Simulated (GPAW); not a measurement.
```
Bands by layer and vacuum level of the (110) face of hcp Be (28-atom slab)
1.0
     3.58420    0.00000    0.00000
     0.00000    3.95826    0.00000
     0.00000    0.00000   28.85445
Be
28
Direct
  0.75000 0.33798 0.75190
  0.25000 0.66202 0.75190
  0.75000 0.84086 0.71741
  0.25000 0.15914 0.71741
  0.75000 0.33329 0.67723
  0.25000 0.66671 0.67723
  0.75000 0.83497 0.63751
  0.25000 0.16503 0.63751
  0.75000 0.33333 0.59900
  0.25000 0.66667 0.59900
  0.75000 0.83333 0.55940
  0.25000 0.16667 0.55940
  0.75000 0.33333 0.51980
  0.25000 0.66667 0.51980
  0.75000 0.83333 0.48020
  0.25000 0.16667 0.48020
  0.75000 0.33333 0.44060
  0.25000 0.66667 0.44060
  0.75000 0.83333 0.40100
  0.25000 0.16667 0.40100
  0.75000 0.33497 0.36249
  0.25000 0.66503 0.36249
  0.75000 0.83329 0.32277
  0.25000 0.16671 0.32277
  0.75000 0.34086 0.28259
  0.25000 0.65914 0.28259
  0.75000 0.83798 0.24810
  0.25000 0.16202 0.24810
# method: DFT, PBEsol, PAW datasets of GPAW, plane waves, scalar-relativistic (and 1 further level or step)
# program: GPAW 26.7.0
# settings of one run: cutoff 420 eV, 10×10×1 k-mesh, Fermi-Dirac occupations, smearing width 0.05 eV, gpaw pw, DOS method Gaussian, spectral half width 0.1 eV, supercell matrix ([1, 0, 0], [0, 1, 0], [0, 0, 1]), primitive lattice ([3.5842, 0.0, 0.0], [0.0, 3.958256, 0.0], [0.0, 0.0, 28.85445]) Å, weights of the smooth orbitals' Fourier coefficients, renormalised
# cost: 4 runs, 13 min in all on 4 MPI ranks of AMD EPYC 9R45, shared host (the runs of this entry)
# work function: 4.02 eV
# states held at the top: 0.90 eV at S (44 % on each face)
```

[Logs are printed without paths, hosts, clocks, repeated set-up lines and the standing remarks that a program may print on its own settings, such as how far it seeks lower states.]

[Hosts, paths, dates, database ids (printed as entryN), source tags and the programs' standing remarks are cut or masked in the printed files.]

[Maps of the electrostatic potential energy from the unnamed code leave out the sawtooth potential of an applied field or a dipole correction, so their vacuum need not be flat; work functions include it.]
